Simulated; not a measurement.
**Si3N4 (P6_3/m): V_N (site 1), q = +3**

How does the lattice of Si3N4 (P6_3/m) respond to V_N (site 1) at charge +3, and which states lie at the filling edge? The model is a cell of 126 host atoms with 1 N taken out.

Calculated with an electronic-structure code; plane-wave PAW DFT, PBEsol; relaxation and single points of a defect supercell at fixed charge in a uniform background.

## (1) Set-up

The cell holds 125 atoms: 54 Si and 71 N. Cell: a = 13.008 Å, b = 13.008 Å, c = 8.600 Å, α = 90.0°, β = 90.0°, γ = 120.0°. It derives from Si3N4 (space group P6_3/m). Nearest the centre at fractional (0.576, 0.453, 0.583): Si100 at 1.71 Å, Si59 at 1.71 Å, Si56 at 1.71 Å, N62 at 2.74 Å, N122 at 2.77 Å, N81 at 2.77 Å, N74 at 2.77 Å, N115 at 2.77 Å. The cell carries charge +3.

The host's dielectric constants go in as inputs: (4.29, 4.29, 4.37) for the electrons alone, (8.29, 8.29, 8.25) with the ions, from a response run on this crystal (DFPT, PBEsol) at that run's own cell.

The relaxed host is scaled by −1.5 % along all axes; the dielectric constants are those of the unstrained host.

The cell's shortest repeat is 8.6 Å.

Spin is on, and the cell's moment is fixed at 2 μB.

## (2) Geometry, PBEsol

Each atom starts 0.05 Å or so off its site in a random direction: a symmetric start keeps its symmetry, and would miss off-centre moves and Jahn–Teller distortions. Forces are taken at one point at (¼, ¼, ¼). The cell holds 3 electrons fewer than the neutral one, with a uniform background that keeps it neutral on the whole. The moment is locked at 2 μB to get this spin state; other moments, where tried, are runs of their own.

Contents of qp3_M2.relax/input.yaml:

```yaml
crystal:
  lattice:
    - [11.26513559, 6.50392907, 0.0]
    - [-11.26513559, 6.50392907, 0.0]
    - [0.0, 0.0, 2.86660194]
  atoms:
    - { symbol: Si, position: [0.01950046, 0.80655545, 0.75] }
    - { symbol: Si, position: [0.3528338, 0.47322211, 0.75] }
    - { symbol: Si, position: [0.68616713, 0.13988878, 0.75] }
    - { symbol: Si, position: [0.21294502, 0.01950046, 0.25] }
    - { symbol: Si, position: [0.54627835, 0.68616713, 0.25] }
    - { symbol: Si, position: [0.87961168, 0.3528338, 0.25] }
    - { symbol: Si, position: [0.13988878, 0.45372165, 0.25] }
    - { symbol: Si, position: [0.47322211, 0.12038832, 0.25] }
    - { symbol: Si, position: [0.80655545, 0.78705498, 0.25] }
    - { symbol: Si, position: [0.19344455, 0.21294502, 0.75] }
    - { symbol: Si, position: [0.52677789, 0.87961168, 0.75] }
    - { symbol: Si, position: [0.86011122, 0.54627835, 0.75] }
    - { symbol: Si, position: [0.12038832, 0.6471662, 0.75] }
    - { symbol: Si, position: [0.45372165, 0.31383287, 0.75] }
    - { symbol: Si, position: [0.78705498, 0.98049954, 0.75] }
    - { symbol: Si, position: [0.31383287, 0.86011122, 0.25] }
    - { symbol: Si, position: [0.6471662, 0.52677789, 0.25] }
    - { symbol: Si, position: [0.98049954, 0.19344455, 0.25] }
    - { symbol: "N", position: [0.0, 0.66666667, 0.75] }
    - { symbol: "N", position: [0.33333333, 0.33333333, 0.75] }
    - { symbol: "N", position: [0.66666667, 0.0, 0.75] }
    - { symbol: "N", position: [0.0, 0.33333333, 0.25] }
    - { symbol: "N", position: [0.33333333, 0.0, 0.25] }
    - { symbol: "N", position: [0.66666667, 0.66666667, 0.25] }
    - { symbol: "N", position: [0.21345843, 0.45653274, 0.75] }
    - { symbol: "N", position: [0.54679176, 0.12319941, 0.75] }
    - { symbol: "N", position: [0.8801251, 0.78986608, 0.75] }
    - { symbol: "N", position: [0.09025902, 0.8801251, 0.25] }
    - { symbol: "N", position: [0.42359235, 0.54679176, 0.25] }
    - { symbol: "N", position: [0.75692569, 0.21345843, 0.25] }
    - { symbol: "N", position: [0.12319941, 0.57640765, 0.25] }
    - { symbol: "N", position: [0.45653274, 0.24307431, 0.25] }
    - { symbol: "N", position: [0.78986608, 0.90974098, 0.25] }
    - { symbol: "N", position: [0.21013392, 0.09025902, 0.75] }
    - { symbol: "N", position: [0.54346726, 0.75692569, 0.75] }
    - { symbol: "N", position: [0.87680059, 0.42359235, 0.75] }
    - { symbol: "N", position: [0.1198749, 0.21013392, 0.25] }
    - { symbol: "N", position: [0.45320824, 0.87680059, 0.25] }
    - { symbol: "N", position: [0.78654157, 0.54346726, 0.25] }
    - { symbol: "N", position: [0.24307431, 0.78654157, 0.75] }
    - { symbol: "N", position: [0.57640765, 0.45320824, 0.75] }
    - { symbol: "N", position: [0.90974098, 0.1198749, 0.75] }
  supercell: [1, 1, 3]
  defects: [{ vacancy: 82 }]
total_charge: 3
basis:
  ecutwfc: 420
  xc_grid: 2
hamiltonian:
  xc: pbesol
  pseudopotentials: { kind: paw, paw: { folder: soft_1 }, xc_functional: pbe }
kpoints:
  mp_grid: { grid: [1, 1, 1], shift: [0.25, 0.25, 0.25] }
magnetization:
  spin_polarized: true
  initial_magnetization: 2
  spin_locking: { lock_magnetization: hard }
scf:
  occupations: { method: fixed }
  max_iter: 60
output:
  forces: true
  charged_corrections: { epsilon: [4.29, 4.29, 4.37], static_epsilon: [8.29, 8.29, 8.25] }
relax:
  f_tol: 0.02
  max_steps: 80
  random_displacement: { amplitude: 0.05, seed: 2991 }
checkpoint:
  write: "../qp3_M2.relax.run"
  compress: false
  write_wavefunctions: true
  write_every: 100000
```

Command:

```bash
dft run input.yaml --threads 4 --pin off --max-ram 15073MiB --backend cpu --events-out ev --progress --plain --runs-dir out
```

Numbers of over 12 decimals in the logs are rounded to 6 here.

The log of the run:

```text
[... repeated set-up lines and file paths are left out, and long positions are rounded to six places ...]
Engine: dft, aarch64-unknown-linux-gnu
Pseudopotentials: kind: paw
Pseudopotential: Si, paw, valence charge 4, recommended cutoff 420 eV (normal), soft_1/Si.paw
Pseudopotential: N, paw, valence charge 5, recommended cutoff 420 eV (normal), soft_1/N.paw
Functional definition: PBEsol
  exchange = pbesol_x
  correlation = pbesol_c
Crystal: 125 atoms, lattice volume = 1260.175 Å³
Basis set: ecut = 420 eV, 24581 PW (Γ), exchange–correlation on 180×180×120 points (8 copies of the dense FFT grid, shifted against one another)
Bands: 410, of which v1, the nominal top of the filled ones, is band 284 counted from 1 (283 counted from 0)
Symmetry: 1 space group operations
k-points: 1
Non-local potential: Si, projectors of the file, l = 0: 2, l = 1: 2, l = 2: 1
Non-local potential: N, projectors of the file, l = 0: 2, l = 1: 2, l = 2: 1
PAW form: soft (Blöchl's): semilocal exchange-correlation on the pseudo side does not see the compensation charge
PAW frozen core: Si, regenerated for the run's functional, and the local potential with it (the file was generated under x = pbe(κ = 0.804, μ = 0.219515), c = pbe(β = 0.066725))
PAW frozen core: N, regenerated for the run's functional, and the local potential with it (the file was generated under x = pbe(κ = 0.804, μ = 0.219515), c = pbe(β = 0.066725))
PAW one-centre angular grid: Si, 110 points (default); XC on 64 Gauss nodes
PAW one-centre angular grid: N, 110 points (default); XC on 64 Gauss nodes
Initial density: superposition of atomic densities (chi_scale 0.1, normalization cell, long waves kept (reshape's long-wave potential 0.19 eV rms))
Starting moments: Σ|m| = 2 μB on 125 of 125 sites
Initial wavefunctions: pseudopotential atomic-orbital guess
Functional: x = pbesol(κ = 0.804, μ = 0.123457), c = pbesol(β = 0.046)
SCF iter   1: F=—  HF=-60710.420204 eV  |F-HF|=—  |Δ(HF+E_count)|=         —  Δρ=8.10e-2 (↑8.10e-2 ↓8.08e-2)  dr2=3.46e2  dr2_m=1.24e-1  M=2.000 μB ∫|m|=2.015 μB  β_m=0.30  ethr=3.10e-3  ⟨swp⟩=6.0  Hψ=3258  notcnv=0  defer=246
preconditioner: auto → Resta (q_TF=auto, 2.389 Å⁻¹)  ε∞=3.5  [insulator: Δε(μ)=0.089 eV  Ē_g=15.739 eV  n_scr=270 (ndim 8)  ℏωp=24.9 eV  f_vac=0.006  ε∞_Penn≈3.5]
spin=Collinear: Resta preconditioning applied to the charge; magnetization (m = ρ↑ − ρ↓) channel mixes plain (no charge-response kernel on spin).
SCF iter   2: F=—  HF=-60626.432632 eV  |F-HF|=—  |Δ(HF+E_count)|=    8.40e1  Δρ=4.15e-2 (↑4.15e-2 ↓4.04e-2)  dr2=8.58e1  dr2_m=7.80e-2  M=2.000 μB ∫|m|=2.170 μB  β_m=0.44  ethr=3.10e-3  ⟨swp⟩=3.5  Hψ=1416  notcnv=0  defer=248
SCF iter   3: F=—  HF=-60601.715411 eV  |F-HF|=—  |Δ(HF+E_count)|=    2.47e1  Δρ=1.53e-2 (↑1.49e-2 ↓1.53e-2)  dr2=6.46e0  dr2_m=2.19e-2  M=2.000 μB ∫|m|=2.109 μB  β_m=0.62  ethr=3.10e-3  ⟨swp⟩=3.0  Hψ=1157  notcnv=0  defer=248
SCF iter   4: F=—  HF=-60601.196760 eV  |F-HF|=—  |Δ(HF+E_count)|=   5.19e-1  Δρ=1.30e-2 (↑5.03e-3 ↓1.30e-2)  dr2=6.26e0  dr2_m=3.07e-1  M=2.000 μB ∫|m|=2.257 μB  β_m=0.54  ethr=1.14e-3  ⟨swp⟩=3.5  Hψ=1278  notcnv=0  defer=248
SCF iter   5: F=—  HF=-60600.628639 eV  |F-HF|=—  |Δ(HF+E_count)|=   5.68e-1  Δρ=6.35e-3 (↑2.10e-3 ↓6.35e-3)  dr2=1.60e0  dr2_m=8.08e-2  M=2.000 μB ∫|m|=2.156 μB  β_m=0.45  ethr=1.10e-3  ⟨swp⟩=2.0  Hψ=781  notcnv=0  defer=247
SCF iter   6: F=—  HF=-60600.547566 eV  |F-HF|=—  |Δ(HF+E_count)|=   8.11e-2  Δρ=3.27e-3 (↑1.10e-3 ↓3.27e-3)  dr2=4.81e-1  dr2_m=2.38e-2  M=2.000 μB ∫|m|=2.140 μB  β_m=0.41  ethr=2.81e-4  ⟨swp⟩=2.0  Hψ=839  notcnv=0  defer=247
SCF iter   7: F=—  HF=-60600.524271 eV  |F-HF|=—  |Δ(HF+E_count)|=   2.33e-2  Δρ=1.46e-3 (↑8.32e-4 ↓1.46e-3)  dr2=9.23e-2  dr2_m=3.21e-3  M=2.000 μB ∫|m|=2.128 μB  β_m=0.44  ethr=8.47e-5  ⟨swp⟩=2.0  Hψ=582  notcnv=0  defer=247
SCF iter   8: F=—  HF=-60600.530307 eV  |F-HF|=—  |Δ(HF+E_count)|=   6.04e-3  Δρ=1.26e-3 (↑6.10e-4 ↓1.26e-3)  dr2=6.04e-2  dr2_m=3.69e-3  M=2.000 μB ∫|m|=2.132 μB  β_m=0.53  ethr=1.63e-5  ⟨swp⟩=2.5  Hψ=901  notcnv=0  defer=248
SCF iter   9: F=—  HF=-60600.539498 eV  |F-HF|=—  |Δ(HF+E_count)|=   9.19e-3  Δρ=5.20e-4 (↑3.62e-4 ↓5.20e-4)  dr2=1.29e-2  dr2_m=2.81e-4  M=2.000 μB ∫|m|=2.142 μB  β_m=0.53  ethr=1.06e-5  ⟨swp⟩=3.0  Hψ=870  notcnv=0  defer=248
SCF iter  10: F=—  HF=-60600.543912 eV  |F-HF|=—  |Δ(HF+E_count)|=   4.41e-3  Δρ=3.65e-4 (↑1.69e-4 ↓3.65e-4)  dr2=5.91e-3  dr2_m=2.98e-4  M=2.000 μB ∫|m|=2.145 μB  β_m=0.54  ethr=2.28e-6  ⟨swp⟩=2.5  Hψ=958  notcnv=0  defer=248
SCF iter  11: F=—  HF=-60600.545348 eV  |F-HF|=—  |Δ(HF+E_count)|=   1.44e-3  Δρ=1.80e-4 (↑7.23e-5 ↓1.80e-4)  dr2=1.29e-3  dr2_m=8.26e-5  M=2.000 μB ∫|m|=2.146 μB  β_m=0.64  ethr=1.04e-6  ⟨swp⟩=2.5  Hψ=1011  notcnv=0  defer=246
SCF iter  12: F=—  HF=-60600.545897 eV  |F-HF|=—  |Δ(HF+E_count)|=   5.49e-4  Δρ=7.17e-5 (↑4.10e-5 ↓7.17e-5)  dr2=2.13e-4  dr2_m=1.03e-5  M=2.000 μB ∫|m|=2.146 μB  β_m=0.65  ethr=2.28e-7  ⟨swp⟩=2.0  Hψ=799  notcnv=0  defer=246
SCF iter  13: F=—  HF=-60600.546031 eV  |F-HF|=—  |Δ(HF+E_count)|=   1.34e-4  Δρ=4.23e-5 (↑2.08e-5 ↓4.23e-5)  dr2=5.98e-5  dr2_m=3.10e-6  M=2.000 μB ∫|m|=2.145 μB  β_m=0.59  ethr=3.75e-8  ⟨swp⟩=2.0  Hψ=1016  notcnv=0  defer=246
SCF iter  14: F=—  HF=-60600.546053 eV  |F-HF|=—  |Δ(HF+E_count)|=   2.25e-5  Δρ=3.69e-5 (↑1.03e-5 ↓3.69e-5)  dr2=5.55e-5  dr2_m=3.01e-6  M=2.000 μB ∫|m|=2.145 μB  β_m=0.48  ethr=1.05e-8  ⟨swp⟩=2.0  Hψ=1019  notcnv=0  defer=246
SCF iter  15: F=—  HF=-60600.546052 eV  |F-HF|=—  |Δ(HF+E_count)|=   1.62e-6  Δρ=9.47e-6 (↑6.93e-6 ↓9.47e-6)  dr2=3.31e-6  dr2_m=1.44e-7  M=2.000 μB ∫|m|=2.145 μB  β_m=0.51  ethr=1.76e-9  ⟨swp⟩=2.0  Hψ=1973  notcnv=0
SCF iter  16: F=-60600.546054 eV  HF=-60600.546054 eV  |F-HF|=4.83e-9  |Δ(HF+E_count)|=   2.28e-6  Δρ=5.18e-6 (↑3.05e-6 ↓5.18e-6)  dr2=7.71e-7  dr2_m=5.54e-8  M=2.000 μB ∫|m|=2.144 μB  ethr=5.82e-10  ⟨swp⟩=3.0  Hψ=1723  notcnv=0
SCF 1 converged in 16 iterations: F = -60600.546054 eV  dr2 = 7.71e-7
  greatest PAW one-centre occupation: 0.801 electrons in one spin orbital (limit 2), on the N atom at site 18 (counted from 0), in its partial waves of l = 0
relax step   1: F+E_penalty+E_count = -60600.54605395 eV  Δ(F+E_penalty+E_count) = +0.000e0 eV  max|allowed force component| = 3.679e0 eV/Å  Δτ_max = 0.0000 Å  (16 SCF iters, dr2 threshold 1.00e-5 eV, accepted)
[... the SCF cycles and remarks between the steps are left out from here to the last step ...]
relax step   2: F+E_penalty+E_count = -60603.75858872 eV  Δ(F+E_penalty+E_count) = -3.213e0 eV  max|allowed force component| = 2.075e0 eV/Å  Δτ_max = 0.0569 Å  (10 SCF iters, dr2 threshold 1.00e-4 eV, accepted)
relax step   3: F+E_penalty+E_count = -60605.66822130 eV  Δ(F+E_penalty+E_count) = -1.910e0 eV  max|allowed force component| = 1.813e-1 eV/Å  Δτ_max = 0.0734 Å  (10 SCF iters, dr2 threshold 1.00e-4 eV, accepted)
relax step   4: F+E_penalty+E_count = -60605.68142278 eV  Δ(F+E_penalty+E_count) = -1.320e-2 eV  max|allowed force component| = 7.480e-2 eV/Å  Δτ_max = 0.0140 Å  (11 SCF iters, dr2 threshold 2.05e-6 eV, accepted)
relax step   5: F+E_penalty+E_count = -60605.68273121 eV  Δ(F+E_penalty+E_count) = -1.308e-3 eV  max|allowed force component| = 4.806e-2 eV/Å  Δτ_max = 0.0079 Å  (11 SCF iters, accepted)
relax step   6: F+E_penalty+E_count = -60605.68309021 eV  Δ(F+E_penalty+E_count) = -3.590e-4 eV  max|allowed force component| = 3.010e-2 eV/Å  Δτ_max = 0.0037 Å  (11 SCF iters, accepted)
SCF iter   1: F=—  HF=-60605.683929 eV  |F-HF|=—  |Δ(HF+E_count)|=         —  Δρ=1.30e-4 (↑8.23e-5 ↓1.30e-4)  dr2=5.96e-4  dr2_m=2.29e-5  M=2.000 μB ∫|m|=2.146 μB  β_m=0.30  ethr=9.36e-7  ⟨swp⟩=4.0  Hψ=1557  notcnv=0  defer=248
SCF iter   2: F=—  HF=-60605.683832 eV  |F-HF|=—  |Δ(HF+E_count)|=   9.75e-5  Δρ=6.44e-5 (↑4.99e-5 ↓6.44e-5)  dr2=1.54e-4  dr2_m=4.37e-6  M=2.000 μB ∫|m|=2.146 μB  β_m=0.34  ethr=1.05e-7  ⟨swp⟩=2.0  Hψ=846  notcnv=0  defer=243
SCF iter   3: F=—  HF=-60605.683817 eV  |F-HF|=—  |Δ(HF+E_count)|=   1.52e-5  Δρ=4.46e-5 (↑3.33e-5 ↓4.46e-5)  dr2=7.08e-5  dr2_m=3.22e-6  M=2.000 μB ∫|m|=2.146 μB  β_m=0.40  ethr=2.72e-8  ⟨swp⟩=2.5  Hψ=867  notcnv=0  defer=242
SCF iter   4: F=—  HF=-60605.683322 eV  |F-HF|=—  |Δ(HF+E_count)|=   4.95e-4  Δρ=2.24e-5 (↑1.65e-5 ↓2.24e-5)  dr2=1.97e-5  dr2_m=7.84e-7  M=2.000 μB ∫|m|=2.146 μB  β_m=0.43  ethr=1.25e-8  ⟨swp⟩=2.0  Hψ=921  notcnv=0  defer=242
SCF iter   5: F=—  HF=-60605.683320 eV  |F-HF|=—  |Δ(HF+E_count)|=   1.93e-6  Δρ=1.19e-5 (↑6.72e-6 ↓1.19e-5)  dr2=5.34e-6  dr2_m=2.87e-7  M=2.000 μB ∫|m|=2.146 μB  β_m=0.41  ethr=3.48e-9  ⟨swp⟩=2.0  Hψ=827  notcnv=0  defer=242
SCF iter   6: F=—  HF=-60605.683320 eV  |F-HF|=—  |Δ(HF+E_count)|=   2.65e-7  Δρ=5.35e-6 (↑2.88e-6 ↓5.35e-6)  dr2=1.03e-6  dr2_m=6.47e-8  M=2.000 μB ∫|m|=2.146 μB  β_m=0.41  ethr=9.40e-10  ⟨swp⟩=3.0  Hψ=1099  notcnv=0  defer=242
SCF iter   7: F=—  HF=-60605.683320 eV  |F-HF|=—  |Δ(HF+E_count)|=   1.78e-8  Δρ=2.86e-6 (↑1.89e-6 ↓2.86e-6)  dr2=2.56e-7  dr2_m=1.85e-8  M=2.000 μB ∫|m|=2.146 μB  β_m=0.49  ethr=1.81e-10  ⟨swp⟩=1.5  Hψ=579  notcnv=0  defer=242
SCF iter   8: F=—  HF=-60605.683320 eV  |F-HF|=—  |Δ(HF+E_count)|=   2.56e-8  Δρ=2.43e-6 (↑9.51e-7 ↓2.43e-6)  dr2=1.52e-7  dr2_m=1.29e-8  M=2.000 μB ∫|m|=2.146 μB  β_m=0.41  ethr=1.76e-11  ⟨swp⟩=3.0  Hψ=1946  notcnv=0
SCF iter   9: F=-60605.683320 eV  HF=-60605.683320 eV  |F-HF|=3.89e-9  |Δ(HF+E_count)|=   4.58e-9  Δρ=4.62e-7 (↑4.22e-7 ↓4.62e-7)  dr2=7.02e-9  dr2_m=5.66e-10  M=2.000 μB ∫|m|=2.146 μB  ethr=1.76e-11  ⟨swp⟩=3.0  Hψ=1817  notcnv=0
SCF 7 converged in 9 iterations: F = -60605.683320 eV  dr2 = 7.02e-9
relax step   7: F+E_penalty+E_count = -60605.68331988 eV  Δ(F+E_penalty+E_count) = -2.297e-4 eV  max|allowed force component| = 8.167e-3 eV/Å  Δτ_max = 0.0028 Å  (9 SCF iters, accepted)
NSCF: frozen V_eff on 1 k-points
the band table was solved once a step of the walk had ended and its energy, with any forces and stress, was formed, with the checks that follow a solve (4298 applications of the Hamiltonian). They found nothing against the state; [...]
SCF converged after 9 iterations
Stability checked in part: among states of this total moment the steps that led to this state did not find it unstable. No probe was made; neither looks for a lower state of another moment (fixed_total_moment; see scf.lower_state_search)
Magnetization: 2.0000 μB (285.0000 up, 283.0000 down)
Absolute magnetization: 2.1487 μB (∫|ρ↑−ρ↓|, with the PAW one-centre terms)
Spin contamination: 0.0009 ħ² per cell (⟨S²⟩ above its minimum at these occupations)
Per-site moments (μB) at R_I (Å): [(-0.000147079, 0.706784), (-0.00014296, 0.705696), (-0.000312995, 0.705796), [... 122 left out ...]
Free energy (F): -60605.683320 eV
Harris-Foulkes:  -60605.683320 eV  (|F-HF|=3.89e-9)
Internal energy: -60605.683320 eV  (E = F + TS)
E sigma→0 (E₀):  -60605.683320 eV
Fermi energy:    8.280461 (↑ 8.280461, ↓ 8.266533) eV
--- Per-component energies (eV) ---
  E_band       = 666.469833
  E_kinetic    = 11896.024402
  E_local      = -17935.005788  (includes V_loc(G=0)·N_el)
  E_nonlocal   = 3664.208506
  E_hartree    = 6348.499499
  E_xc         = -7322.266976
  E_vxc        = -8064.690356  (∫ρ·V_xc dr)
  E_paw        = -35684.370649  (= ΣΔE_a)
  E_vpaw       = -1591.131547  (= ΣTr[D̂ρ^β])
  E_aug_tail   = 0.065722  (compensation charges beyond the density's cutoff)
  E_ewald      = -21576.537330
  E_core_change = 3.699294  (= ΣΔE_core)
  E_smearing   = -0.000000  (= −TS)
  E_closure    = 0.000000  (closes the sum)
  E_deformation_potential = 50.838413  (in the stress; not in F)
  Σ components = -60605.683320   (vs F -60605.683320, Δ=0.00e0)
--- Forces (eV/Å), atoms counted from 1 ---
  atom   1  Si     0.00309227     0.00024235    -0.00092039
  atom   2  Si     0.00175115    -0.00280746     0.00035282
  [... 53 atoms left out ...]
  atom  56  Si     0.00392272    -0.00542454    -0.00184396
  [... 2 atoms left out ...]
  atom  59  Si    -0.00029855    -0.00153475     0.00318886
  [... 2 atoms left out ...]
  atom  62  N      0.00282509    -0.00044739    -0.00028639
  [... 3 atoms left out ...]
  atom  66  N     -0.00159293     0.00377918     0.00296452
  [... 7 atoms left out ...]
  atom  74  N     -0.00096486    -0.00026139     0.00095018
  [... 6 atoms left out ...]
  atom  81  N      0.00296274    -0.00036920    -0.00095944
  [... 18 atoms left out ...]
  atom 100  Si     0.00108382     0.00069477    -0.00429834
  [... 6 atoms left out ...]
  atom 107  N     -0.00003414     0.00131199    -0.00319376
  [... 7 atoms left out ...]
  atom 115  N     -0.00202696    -0.00086396    -0.00149633
  [... 6 atoms left out ...]
  atom 122  N      0.00242505    -0.00042456     0.00185393
  [... 3 atoms left out ...]
  max |Σ_I F_I| component: 4.08e-5 eV/Å
--- Charged-cell corrections in eV (Makov–Payne, q = +3.000 e, ε = [8.290, 8.290, 8.250]) ---
  F (periodic)     = -60605.683320  (uncorrected; the corrections below are reported, never added to it)
  E_corr1          = +1.994523  (monopole, q²α_M/2ε̄L, of the cell on which ε is isotropic)
  F Makov-Payne    = -60603.688797  (F + E_corr1; no measured alignment; for a localised charge, not one spread in a band: unchecked)
  no potential alignment in this run, which stands beside a crystal: run the host's input off dft write-host-input, and read the two finished runs by dft place-levels (neither reads a slab, a wire or a sheet, whose cell leaves a vacuum)
--- Band table (eV) ---
  k-point 0 ↑: bands = ["-9.6544", "-9.4749", "-9.4720", "-8.9986", [... 402 left out ...] "17.9254", "17.9456", "17.9769", "17.9883"]
  k-point 0 ↓: bands = ["-9.6297", "-9.4542", "-9.4431", "-8.9737", [... 402 left out ...] "17.9379", "17.9583", "17.9884", "18.0029"]
--- Relaxed structure (7 steps of the walk, 7 accepted, 0 SCFs on fresh bases) ---
  F+E_penalty+E_count = -60605.68331988 eV   max|allowed force component| = 8.167e-3 eV/Å
  atoms:
    - { symbol: Si, position: [0.020542, 0.807020, 0.250792] }
    - { symbol: Si, position: [0.355365, 0.474040, 0.250230] }
    [... 53 atoms left out ...]
    - { symbol: Si, position: [0.456920, 0.315378, 0.583708] }
    [... 2 atoms left out ...]
    - { symbol: Si, position: [0.642614, 0.524329, 0.420187] }
    [... 2 atoms left out ...]
    - { symbol: N, position: [0.339542, 0.338016, 0.583611] }
    [... 3 atoms left out ...]
    - { symbol: N, position: [0.664927, 0.664716, 0.420929] }
    [... 7 atoms left out ...]
    - { symbol: N, position: [0.465083, 0.247848, 0.418891] }
    [... 6 atoms left out ...]
    - { symbol: N, position: [0.780583, 0.538133, 0.420158] }
    [... 18 atoms left out ...]
    - { symbol: Si, position: [0.642598, 0.524282, 0.747252] }
    [... 6 atoms left out ...]
    - { symbol: N, position: [0.665009, 0.664782, 0.746609] }
    [... 7 atoms left out ...]
    - { symbol: N, position: [0.464934, 0.247836, 0.748615] }
    [... 6 atoms left out ...]
    - { symbol: N, position: [0.780518, 0.537958, 0.747319] }
    [... 3 atoms left out ...]
```

The job ended after 6.8 min (4 threads of Arm Neoverse V2, shared host; peak memory 5.3 GiB; 27 min of CPU time).

The steps of the relaxation:

```tsv
step	energy less that of the first step (eV)	largest force component (eV/Å)
1	0.0000	3.6790
2	-3.2125	2.0746
3	-5.1222	0.1813
4	-5.1354	0.0748
5	-5.1367	0.0481
6	-5.1370	0.0301
7	-5.1373	0.0082
```

The atoms that moved most (Å, from the sites as typed, ahead of the random displacement, the mean shift of all atoms taken out):

```tsv
atom	dx	dy	dz	length
N74	0.040	0.083	0.016	0.094
N115	0.039	0.082	-0.015	0.092
N122	-0.008	-0.079	-0.027	0.083
N81	-0.009	-0.077	0.027	0.082
N62	0.015	0.067	-0.001	0.069
Si100	-0.026	-0.049	-0.027	0.062
Si59	-0.026	-0.049	0.027	0.062
N76	-0.007	0.047	0.000	0.048
```

The largest force component ends at 0.0082 eV/Å, within the tolerance of 0.02 eV/Å. The energy fell by 5.14 eV, counted from the randomly displaced start.

Neighbours of the ideal centre at the end:

```tsv
atom	distance (Å)
Si59	1.664
Si100	1.669
Si56	1.686
N62	2.669
N81	2.704
N122	2.707
N74	2.714
N115	2.718
N66	2.771
N107	2.775
```

(Part 1 of 2 ends here.)

[Logs are printed without paths, hosts, clocks, repeated set-up lines and the standing remarks that a program may print on its own settings, such as how far it seeks lower states.]

[Hosts, paths, dates, database ids (printed as entryN), source tags and the programs' standing remarks are cut or masked in the printed files.]

[A defect's name tells the site on which it was built; relaxed atoms can leave that site.]

[For some hosts the program warned that the k-mesh of the response run may be too coarse for force constants and the static dielectric constant; such warnings are not shown here.]
